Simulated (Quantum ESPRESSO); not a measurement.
## Calcium: vibrational entropy S against temperature, fitted and tested on a withheld row

This is not the structure that Ca takes at ambient pressure and room temperature (fcc); it is a model or a phase of other conditions.

The database entry behind the starting cell lists a temperature of 740 K, so it need not match the best structure at ambient conditions.

System: Calcium, 1 Ca in the cell, space group Im-3m. Cell as run: a = 3.658, b = 3.658, c = 3.658 Å, angles 70.5, 109.5, 70.5°, 1 atoms. From the study “Calcium (Im-3m): from the cell to the phonon bands”.

Method: DFT LDA, scalar-relativistic, plane waves, PseudoDojo norm-conserving pseudopotentials (Quantum ESPRESSO 7.5). Settings shared by all rows: cutoff 79 Ry, 12×12×12 k-mesh, Marzari-Vanderbilt occupations, smearing width 0.02 Ry, 4×4×4 q-mesh, acoustic sum rule “simple”, DOS mesh 15×15×15. These are harmonic frequencies at zero temperature: anharmonic shifts and linewidths and thermal expansion are left out.

Harmonic thermodynamic functions per atom, summed over the density of states scaled to three modes an atom; melting is ignored.

Computed values, one withheld:

| temperature (K) | vibrational entropy S (J/mol-atom/K) |
| --- | --- |
| 0 | 0.00 |
| 50 | 6.01 |
| 100 | 16.89 |
| 200 | 32.03 |
| 300 | 41.72 |
| 400 | 48.74 |
| 500 | 54.23 |
| 600 | 58.74 |
| 700 | 62.56 |
| 800 | 65.88 |
| 900 | 68.80 |
| 1000 | ? |

**Question.** Fit the rows given and predict the vibrational entropy S at temperature = 1000 K.

**Law.** At high temperature the harmonic entropy is S = 3R [ln(T/θ₀) + 1] + b/T², with kθ₀ the geometric mean of ħω, so S − 3R ln T is a straight line in 1/T² (3R = 24.943 J/(mol K), T in K). Only rows from 300 K up are used. In symbols, S − 3R ln T = c0 + c1 (10⁴/T²), with vibrational entropy S in J/mol-atom/K.

**Fit.** Least squares on 7 rows: the means are 0.0413953 for 10⁴/T² and -100.777 for S − 3R ln T; the sums about the means are Sxx = 0.00744136 and Sxy = 0.0241397. So c1 = Sxy/Sxx = 3.244 and c0 = -100.777 − c1 × 0.0413953 = -100.912.

| temperature (K) | 10⁴/T² | S − 3R ln T | computed | fit | computed − fit |
| --- | --- | --- | --- | --- | --- |
| 300 | 0.11111 | -100.5517 | 41.72 | 41.720 | 0.000 |
| 400 | 0.0625 | -100.7075 | 48.74 | 48.738 | 0.002 |
| 500 | 0.04 | -100.7835 | 54.23 | 54.231 | -0.001 |
| 600 | 0.027778 | -100.8212 | 58.74 | 58.739 | 0.001 |
| 700 | 0.020408 | -100.8462 | 62.56 | 62.560 | 0.000 |
| 800 | 0.015625 | -100.8569 | 65.88 | 65.876 | 0.004 |
| 900 | 0.012346 | -100.8749 | 68.80 | 68.803 | -0.003 |

The intercept is 3R (1 − ln θ₀), so θ₀ = exp(1 − c0/3R) = 155 K, or 108 cm⁻¹.

**Prediction.** At temperature = 1000 K, 10⁴/T² = 0.01, the fit gives S − 3R ln T = -100.8796, so the law predicts 71.423 J/mol-atom/K. The computed value is 71.42 J/mol-atom/K, within one unit of its last digit of the prediction. The row lies beyond the fitted rows, so this is an extrapolation.

Measured cost of this study's runs, whether or not they are used above (LDA, Ca, 1 atom, k-mesh 12×12×12, cutoff 79 Ry), on shared hosts:

| program | run | q-mesh | hardware | wall time |
| --- | --- | --- | --- | --- |
| Quantum ESPRESSO's pw.x | SCF | – | 4 MPI ranks of Arm Neoverse V1 | 9 s |
| Quantum ESPRESSO's ph.x | phonons by linear response | 4×4×4 | 4 MPI ranks of Arm Neoverse V1 | 41 min |
| Quantum ESPRESSO's matdyn.x | phonon density of states | 4×4×4 | 1 thread of Arm Neoverse V1 | 1.7 s |

Each time is that of one step. Some steps read the files of earlier runs, which need not all be listed here.

[Hosts, paths, dates, database ids (printed as entryN), source tags and the programs' standing remarks are cut or masked in the printed files.]
